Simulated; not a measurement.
## GaN (F-43m): N_i (4-fold void), q = −3

Aim: the structure, spin and electronic states of N_i (4-fold void) in GaN (F-43m) with charge −3. The model is a cell of 54 host atoms with 1 N put in.

Method: plane-wave PAW DFT, r2SCAN and HSE06; relaxation and single points of a defect supercell at fixed charge in a uniform background.

### Step 1. The structure

The cell holds 55 atoms: 27 Ga and 28 N. Cell: a = 9.542 Å, b = 9.542 Å, c = 9.542 Å, α = 60.0°, β = 60.0°, γ = 60.0°. It derives from GaN (space group F-43m). Nearest the centre at fractional (0.167, 0.833, 0.833): N55 at 0.00 Å, N14 at 1.95 Å, N6 at 1.95 Å, N36 at 1.95 Å, N18 at 1.95 Å, Ga35 at 2.25 Å, Ga23 at 2.25 Å, Ga13 at 2.25 Å. The cell carries charge −3.

Coordinates:

```xyz
55
Lattice="0.0000 6.7473 6.7473 6.7473 0.0000 6.7473 6.7473 6.7473 0.0000" Properties=species:S:1:pos:R:3 pbc="T T T"
Ga    0.0000    0.0000    0.0000
N     1.1245    1.1245    1.1245
Ga    2.2491    2.2491    0.0000
N     3.3736    3.3736    1.1245
Ga    4.4982    4.4982    0.0000
N     5.6227    5.6227    1.1245
Ga    2.2491    0.0000    2.2491
N     3.3736    1.1245    3.3736
Ga    4.4981    2.2491    2.2491
N     5.6228    3.3736    3.3736
Ga    6.7473    4.4982    2.2491
N     7.8719    5.6227    3.3736
Ga    4.4982    0.0000    4.4982
N     5.6227    1.1245    5.6227
Ga    6.7473    2.2491    4.4982
N     7.8719    3.3736    5.6227
Ga    8.9964    4.4982    4.4982
N    10.1209    5.6227    5.6227
Ga    0.0000    2.2491    2.2491
N     1.1245    3.3736    3.3736
Ga    2.2491    4.4981    2.2491
N     3.3736    5.6228    3.3736
Ga    4.4982    6.7473    2.2491
N     5.6227    7.8719    3.3736
Ga    2.2491    2.2491    4.4981
N     3.3736    3.3736    5.6228
Ga    4.4981    4.4981    4.4981
N     5.6228    5.6228    5.6228
Ga    6.7473    6.7473    4.4981
N     7.8719    7.8719    5.6228
Ga    4.4982    2.2491    6.7473
N     5.6227    3.3736    7.8719
Ga    6.7473    4.4981    6.7473
N     7.8719    5.6228    7.8719
Ga    8.9964    6.7473    6.7473
N    10.1209    7.8719    7.8719
Ga    0.0000    4.4982    4.4982
N     1.1245    5.6227    5.6227
Ga    2.2491    6.7473    4.4982
N     3.3736    7.8719    5.6227
Ga    4.4982    8.9964    4.4982
N     5.6227   10.1209    5.6227
Ga    2.2491    4.4982    6.7473
N     3.3736    5.6227    7.8719
Ga    4.4981    6.7473    6.7473
N     5.6228    7.8719    7.8719
Ga    6.7473    8.9964    6.7473
N     7.8719   10.1209    7.8719
Ga    4.4982    4.4982    8.9964
N     5.6227    5.6227   10.1209
Ga    6.7473    6.7473    8.9964
N     7.8719    7.8719   10.1209
Ga    8.9964    8.9964    8.9964
N    10.1209   10.1209   10.1209
N    11.2454    6.7473    6.7473
```

Screening for the image-charge correction: ε∞ = 6.00, ε0 = 10.56, computed on the host (DFPT, PBEsol).

The cell's shortest repeat is 9.5 Å.

### Step 2. Relaxation, r2SCAN

Each atom starts 0.05 Å or so off its site in a random direction: a symmetric start keeps its symmetry, and would miss off-centre moves and Jahn–Teller distortions. Forces are taken on a 2×2×2 shifted mesh. The cell holds 3 electrons more than the neutral one, with a uniform background that keeps it neutral on the whole.

File qm3.relax/input.yaml:

```yaml
crystal:
  lattice:
    - [0.0, 2.24909695, 2.24909695]
    - [2.24909695, 0.0, 2.24909695]
    - [2.24909695, 2.24909695, 0.0]
  atoms:
    - { symbol: Ga, position: [0.0, 0.0, 0.0] }
    - { symbol: "N", position: [0.25, 0.25, 0.25] }
  supercell: [3, 3, 3]
  defects:
    - { interstitial: { symbol: "N", position: [0.166667, 0.833333, 0.833333] } }
total_charge: -3
basis:
  ecutwfc: 500
  xc_grid: 2
hamiltonian:
  xc: r2scan
  pseudopotentials: { kind: paw, paw: { folder: soft_1 } }
kpoints:
  mp_grid: { grid: [2, 2, 2], shift: [0.5, 0.5, 0.5] }
scf:
  occupations: { method: fixed }
  max_iter: 60
output:
  forces: true
  charged_corrections:
    epsilon: 6.0
    static_epsilon: 10.56
    defect_position: [0.166667, 0.833333, 0.833333]
relax:
  f_tol: 0.02
  max_steps: 60
  random_displacement: { amplitude: 0.05, seed: 8176 }
checkpoint:
  write: "../qm3.relax.run"
  compress: false
  write_wavefunctions: true
  write_every: 100000
```

Run with:

```bash
$ dft run input.yaml --threads 32 --pin off --max-ram 84787MiB --backend cuda --events-out ev --progress --plain --runs-dir out --max-vram 78GiB
```

Numbers of over 12 decimals in the logs are rounded to 6 here.

The program printed:

```text
[... repeated set-up lines and file paths are left out, and long positions are rounded to six places ...]
Engine: dft, aarch64-unknown-linux-gnu
Pseudopotentials: kind: paw
Pseudopotential: Ga, paw, valence charge 13, recommended cutoff 500 eV (meta_gga), soft_1/Ga.paw
Pseudopotential: N, paw, valence charge 5, recommended cutoff 500 eV (meta_gga), soft_1/N.paw
Functional definition: r2SCAN
  parameter k0 = 0.174
  parameter k1 = 0.065
  parameter a1 = 4.9479
  exchange = r2scan_x(k0 = k0, k1 = k1, a1 = a1)
  correlation = r2scan_c
[...]
Crystal: 55 atoms, lattice volume = 614.353 Å³
Basis set: ecut = 500 eV, 15593 PW (Γ), exchange–correlation on 144×144×144 points (8 copies of the dense FFT grid, shifted against one another)
Bands: 302, of which v1, the nominal top of the filled ones, is band 247 counted from 1 (246 counted from 0)
Symmetry: 1 space group operations
k-points: 4 of 8 (time reversal used)
Non-local potential: Ga, projectors of the file, l = 0: 2, l = 1: 2, l = 2: 3, l = 3: 1
Non-local potential: N, projectors of the file, l = 0: 2, l = 1: 2, l = 2: 1
PAW form: soft (Blöchl's): semilocal exchange-correlation on the pseudo side does not see the compensation charge
PAW frozen core: Ga, regenerated for the run's functional (the file was generated under x = pbe(κ = 0.804, μ = 0.219515), c = pbe(β = 0.066725))
PAW frozen core: N, regenerated for the run's functional (the file was generated under x = pbe(κ = 0.804, μ = 0.219515), c = pbe(β = 0.066725))
PAW one-centre angular grid: Ga, 590 points (default); XC on 160 Gauss nodes
PAW one-centre angular grid: N, 302 points (default); XC on 160 Gauss nodes
Initial density: superposition of atomic densities (chi_scale 0.1, normalization cell, long waves kept (reshape's long-wave potential 0.22 eV rms))
Initial wavefunctions: pseudopotential atomic-orbital guess
[...]
Functional: x = r2scan, c = r2scan; τ floored in thin density (d = 2e-4 eV/Å³)
SCF iter   1: F=—  HF=-113103.803288 eV  |Δ(HF+E_count)|=         —  Δρ=1.01e-1  dr2=6.00e1  dr2_τ=8.12e0  Hψ=3194
preconditioner: auto → Resta (q_TF=auto, 2.631 Å⁻¹)  ε∞=4.7  [insulator: Δε(μ)=0.135 eV  Ē_g=17.259 eV  n_scr=168 (ndim 8)  ℏωp=33.3 eV  f_vac=0.000  ε∞_Penn≈4.7]
SCF iter   2: F=—  HF=-113094.442847 eV  |Δ(HF+E_count)|=    9.36e0  Δρ=5.09e-2  dr2=1.25e1  dr2_τ=1.29e0  Hψ=2325
[...]
SCF iter  12: F=-113095.798988 eV  HF=-113095.798996 eV  |Δ(HF+E_count)|=   2.21e-7  Δρ=2.36e-5  dr2=8.58e-6  dr2_τ=4.70e-7  Hψ=3202
SCF 1 converged in 12 iterations: F = -113095.798988 eV  dr2 = 8.58e-6
  greatest PAW one-centre occupation: 0.995 electrons in one spin orbital (limit 2), on the Ga atom at site 0 (counted from 0), in its partial waves of l = 2
relax step   1: F+E_penalty+E_count = -113095.79898809 eV  Δ(F+E_penalty+E_count) = +0.000e0 eV  max|allowed force component| = 4.279e0 eV/Å  Δτ_max = 0.0000 Å  (12 SCF iters, dr2 threshold 1.00e-5 eV, accepted)
[... the SCF cycles and remarks between the steps are left out from here to the last step ...]
relax step   2: F+E_penalty+E_count = -113100.15558984 eV  Δ(F+E_penalty+E_count) = -4.357e0 eV  max|allowed force component| = 3.537e0 eV/Å  Δτ_max = 0.1744 Å  (8 SCF iters, dr2 threshold 1.00e-4 eV, accepted)
relax step   3: F+E_penalty+E_count = -113102.42089514 eV  Δ(F+E_penalty+E_count) = -2.265e0 eV  max|allowed force component| = 1.763e0 eV/Å  Δτ_max = 0.1949 Å  (7 SCF iters, dr2 threshold 1.00e-4 eV, accepted)
relax step   4: F+E_penalty+E_count = -113102.92834153 eV  Δ(F+E_penalty+E_count) = -5.074e-1 eV  max|allowed force component| = 1.659e-1 eV/Å  Δτ_max = 0.1523 Å  (6 SCF iters, dr2 threshold 1.00e-4 eV, accepted)
relax step   5: F+E_penalty+E_count = -113102.93372722 eV  Δ(F+E_penalty+E_count) = -5.386e-3 eV  max|allowed force component| = 4.145e-2 eV/Å  Δτ_max = 0.0096 Å  (6 SCF iters, dr2 threshold 1.72e-6 eV, accepted)
[...]
SCF iter   1: F=—  HF=-113102.931614 eV  |Δ(HF+E_count)|=         —  Δρ=4.60e-4  dr2=7.75e-4  dr2_τ=2.42e-3  Hψ=2741
[...]
SCF iter   7: F=-113102.934057 eV  HF=-113102.934057 eV  |Δ(HF+E_count)|=  7.28e-10  Δρ=1.06e-6  dr2=6.00e-9  dr2_τ=3.92e-10  Hψ=3212
SCF 6 converged in 7 iterations: F = -113102.934057 eV  dr2 = 6.00e-9
[...]
relax step   6: F+E_penalty+E_count = -113102.93405664 eV  Δ(F+E_penalty+E_count) = -3.294e-4 eV  max|allowed force component| = 1.310e-2 eV/Å  Δτ_max = 0.0064 Å  (7 SCF iters, accepted)
[...]
NSCF: frozen V_eff on 4 k-points
the band table was solved once a step of the walk had ended and its energy, with any forces and stress, was formed, with the checks that follow a solve (5179 applications of the Hamiltonian). They found nothing against the state; [...]
[...]
iter 1 solved again at ethr=1.39e-12 eV; its pass at ethr=3.10e-3 eV (dr2=6.86e-9 eV) is discarded
SCF iter   1: F=—  HF=-113102.934057 eV  |Δ(HF+E_count)|=         —  Δρ=1.06e-6  dr2=6.00e-9  dr2_τ=3.91e-10  Hψ=4352
[...]
SCF iter   2: F=-113102.934057 eV  HF=-113102.934057 eV  |Δ(HF+E_count)|=   2.21e-9  Δρ=6.52e-7  dr2=2.49e-9  dr2_τ=6.87e-11  Hψ=2466
SCF 7 converged in 2 iterations: F = -113102.934057 eV  dr2 = 2.49e-9
[...]
NSCF: frozen V_eff on 4 k-points
the band table was solved once a step of the walk had ended and its energy, with any forces and stress, was formed, with the checks that follow a solve (3876 applications of the Hamiltonian). They found nothing against the state; [...]
SCF converged after 2 iterations
Free energy (F): -113102.934057 eV
Harris-Foulkes:  -113102.934057 eV  (|F-HF|=8.59e-10)
Internal energy: -113102.934057 eV  (E = F + TS)
E sigma→0 (E₀):  -113102.934057 eV
Fermi energy:    11.439453 eV
--- Per-component energies (eV) ---
  E_band       = -300.993587
  E_kinetic    = 6686.363206
  E_local      = -38420.593188  (includes V_loc(G=0)·N_el)
  E_nonlocal   = -1386.424689
  E_hartree    = 24379.167905
  E_xc         = -3222.822983
  E_vxc        = -3915.396308  (∫ρ·V_xc dr)
  E_paw        = -57955.208268  (= ΣΔE_a)
  E_vpaw       = -12237.215938  (= ΣTr[D̂ρ^β])
  E_aug_tail   = 0.000528  (compensation charges beyond the density's cutoff)
  E_vtau       = 213.937106  (kinetic-family band-sum trace: ∫τ·v_τ [+ j·A + Jᵃ·Aᵃ] dr)
  E_ewald      = -43164.955990
  E_core_change = -18.460579  (= ΣΔE_core)
  E_smearing   = -0.000000  (= −TS)
  E_closure    = 0.000000  (closes the sum)
  E_deformation_potential = -54.795941  (in the stress; not in F)
  Σ components = -113102.934057   (vs F -113102.934057, Δ=0.00e0)
--- Forces (eV/Å), atoms counted from 1 ---
  atom   1  Ga     0.00035301     0.00119823     0.00036200
  atom   2  N     -0.00096616    -0.00120563    -0.00127471
  [... 2 atoms left out ...]
  atom   5  Ga     0.00017190    -0.00038834    -0.00010262
  atom   6  N     -0.00218529     0.00428038    -0.00109136
  [... 49 more lines of this table ...]
  max |Σ_I F_I| component: 2.45e-3 eV/Å
--- Charged-cell corrections in eV (Makov–Payne, q = -3.000 e, ε = 10.560) ---
  F (periodic)     = -113102.934057  (uncorrected; the corrections below are reported, never added to it)
  E_corr1          = +2.084814  (monopole, q²α_M/2εL)
  F Makov-Payne    = -113100.849243  (F + E_corr1; no measured alignment; for a localised charge, not one spread in a band: unchecked)
  no potential alignment in this run, which stands beside a crystal: run the host's input off dft write-host-input, and read the two finished runs by dft place-levels (neither reads a slab, a wire or a sheet, whose cell leaves a vacuum)
--- Band table (eV) ---
  k-point 0: bands = ["-7.2903", "-6.8057", "-6.6728", "-6.6032", "-6.6030", "-6.5263", "-6.5008", "-6.4512", "-6.4510", "-6.4270", [... rest cut ...]
  k-point 1: bands = ["-7.1081", "-6.9260", "-6.7928", "-6.6678", "-6.6390", "-6.5359", "-6.4738", "-6.4286", "-6.4197", "-6.4023", [... rest cut ...]
--- Relaxed structure (6 steps of the walk, 6 accepted, 0 SCFs on fresh bases) ---
  F+E_penalty+E_count = -113102.93405664 eV   max|allowed force component| = 1.310e-2 eV/Å
  atoms:
    - { symbol: Ga, position: [0.012428, -0.012692, -0.012515] }
    - { symbol: N, position: [0.083135, 0.082609, 0.082744] }
    [... 2 atoms left out ...]
    - { symbol: Ga, position: [0.012425, -0.012820, 0.679703] }
    - { symbol: N, position: [0.069585, 0.123706, 0.736883] }
  [... 49 more lines of this table ...]
```

Run time: 7.4 s. Hardware: 1 × NVIDIA GB200 with 32 threads of Arm Neoverse V2, shared host; peak memory 2.3 GiB.

Relaxation path:

| step | energy less that of the first step (eV) | largest force component (eV/Å) |
| --- | --- | --- |
| 1 | 0.0000 | 4.2792 |
| 2 | -4.3566 | 3.5374 |
| 3 | -6.6219 | 1.7631 |
| 4 | -7.1294 | 0.1659 |
| 5 | -7.1347 | 0.0414 |
| 6 | -7.1351 | 0.0131 |

The atoms that moved most (Å, from the sites as typed, ahead of the random displacement, the mean shift of all atoms taken out):

| atom | dx | dy | dz | length |
| --- | --- | --- | --- | --- |
| N18 | -0.183 | -0.184 | -0.183 | 0.317 |
| N36 | -0.181 | 0.182 | 0.183 | 0.315 |
| N14 | 0.183 | 0.182 | -0.180 | 0.315 |
| N6 | 0.182 | -0.180 | 0.182 | 0.314 |
| Ga35 | 0.173 | -0.001 | -0.001 | 0.173 |
| Ga13 | 0.000 | -0.001 | 0.173 | 0.173 |
| Ga5 | -0.001 | 0.173 | -0.001 | 0.173 |
| Ga31 | 0.000 | -0.173 | 0.000 | 0.173 |

The largest force component ends at 0.0131 eV/Å, within the tolerance of 0.02 eV/Å. The energy fell by 7.14 eV, counted from the randomly displaced start.

Neighbours of N55 at the end:

```csv
atom,distance (Å)
Ga35,2.073
Ga13,2.074
Ga5,2.076
Ga31,2.077
Ga23,2.079
Ga1,2.080
N18,2.262
N36,2.263
N14,2.263
N6,2.264
```

### Step 3. Single point

This run also reports how far each state near the gap is spread.

File qm3.semi/input.yaml:

```yaml
crystal:
  checkpoint: "../qm3.relax.run"
  host: checkpoint
total_charge: -3
basis:
  ecutwfc: 500
  xc_grid: 2
hamiltonian:
  xc: r2scan
  pseudopotentials: { kind: paw, paw: { folder: soft_1 } }
kpoints:
  mp_grid: { grid: [2, 2, 2], shift: [0.5, 0.5, 0.5] }
scf:
  occupations: { method: fixed }
  max_iter: 60
output:
  forces: true
  charged_corrections:
    epsilon: 6.0
    static_epsilon: 10.56
    defect_position: [0.166667, 0.833333, 0.833333]
  eigenvalues: true
  eigenstates: { localisation: true }
checkpoint:
  read: "../qm3.relax.run"
  write: "../qm3.semi.run"
  compress: false
  write_wavefunctions: false
  write_every: 100000
```

The program printed:

```text
[...]
crystal.checkpoint: the structure is that of <dir>, a `relax` run, at its step 6: its result, under r2scan at a charge of -3 e; 55 atoms read, 0 with a starting moment; crystal.structure_sha256 for this input is
[...]
device memory: the entry about to start is reckoned to put 11.0 GiB on a device that reports 182.5 GiB free (of which the cap on the GPU budget leaves the run 78.0 GiB)
GPU FFT provider: cuFFT
GPU libraries: cuBLAS 13.8.1, cuFFT 12.4.0, cuSOLVER 12.3.2
GPU matrix products: emulated (plane waves: as basis.precision tells), large ones in fixed point in workspaces of 1.00 GiB
Crystal: 55 atoms, lattice volume = 614.353 Å³
Basis set: ecut = 500 eV, 15593 PW (Γ), exchange–correlation on 144×144×144 points (8 copies of the dense FFT grid, shifted against one another)
Bands: 302, of which v1, the nominal top of the filled ones, is band 247 counted from 1 (246 counted from 0)
Symmetry: 1 space group operations
[...]
k-points: 4 of 8 (time reversal used)
[...]
Stability of the state it starts from, as read at its close in the unpolarized treatment: not read negative (Ritz values of 1 − χ₀K, real part plus size of imaginary part, from 1.0 to 1.2, by its mixing steps under no symmetry)
[...]
GPU buffer pool allocated for 373248 grid points (all kernels)
GPU transforms: local potential and band sums: pruned to the plane-wave sphere, on 72×72×72
[...]
SCF iter   1: F=—  HF=-113102.934057 eV  |Δ(HF+E_count)|=         —  Δρ=6.52e-7  dr2=2.49e-9  dr2_τ=6.88e-11  Hψ=2977
[...]
SCF iter   2: F=-113102.934057 eV  HF=-113102.934057 eV  |Δ(HF+E_count)|=  6.98e-10  Δρ=4.27e-7  dr2=1.17e-9  dr2_τ=2.17e-11  Hψ=2212
SCF 1 converged in 2 iterations: F = -113102.934057 eV  dr2 = 1.17e-9
[...]
SCF converged after 2 iterations
Free energy (F): -113102.934057 eV
[...]
Internal energy: -113102.934057 eV  (E = F + TS)
E sigma→0 (E₀):  -113102.934057 eV
Fermi energy:    11.439454 eV
[...]
--- Forces (eV/Å), atoms counted from 1 ---
  atom   1  Ga     0.00035149     0.00119479     0.00036561
  atom   2  N     -0.00096603    -0.00120599    -0.00127481
  [... 2 atoms left out ...]
  atom   5  Ga     0.00016990    -0.00037946    -0.00010087
  atom   6  N     -0.00218389     0.00428271    -0.00108763
  [... 49 more lines of this table ...]
  max |Σ_I F_I| component: 2.45e-3 eV/Å
--- Charged-cell corrections in eV (Makov–Payne, q = -3.000 e, ε = 6.000 of the electrons, 10.560 with the ions) ---
[...]
E_corr1          = +3.669272  (monopole, q²α_M/2εL)
  F Makov-Payne    = n/a  (the rows are of the electrons' constant alone; dft place-levels tells what screens the charge)
[...]
--- Band table (eV) ---
[...]
```

Run time: 1.8 s. Hardware: 1 × NVIDIA GB200 with 32 threads; peak memory 1.7 GiB; 14 s of CPU time.

[end of part 1 of 2]

[Logs are printed without paths, hosts, clocks, repeated set-up lines and the standing remarks that a program may print on its own settings, such as how far it seeks lower states.]

[Hosts, paths, dates, database ids (printed as entryN), source tags and the programs' standing remarks are cut or masked in the printed files.]

[A defect's name tells the site on which it was built; relaxed atoms can leave that site.]

[For some hosts the program warned that the k-mesh of the response run may be too coarse for force constants and the static dielectric constant; such warnings are not shown here.]
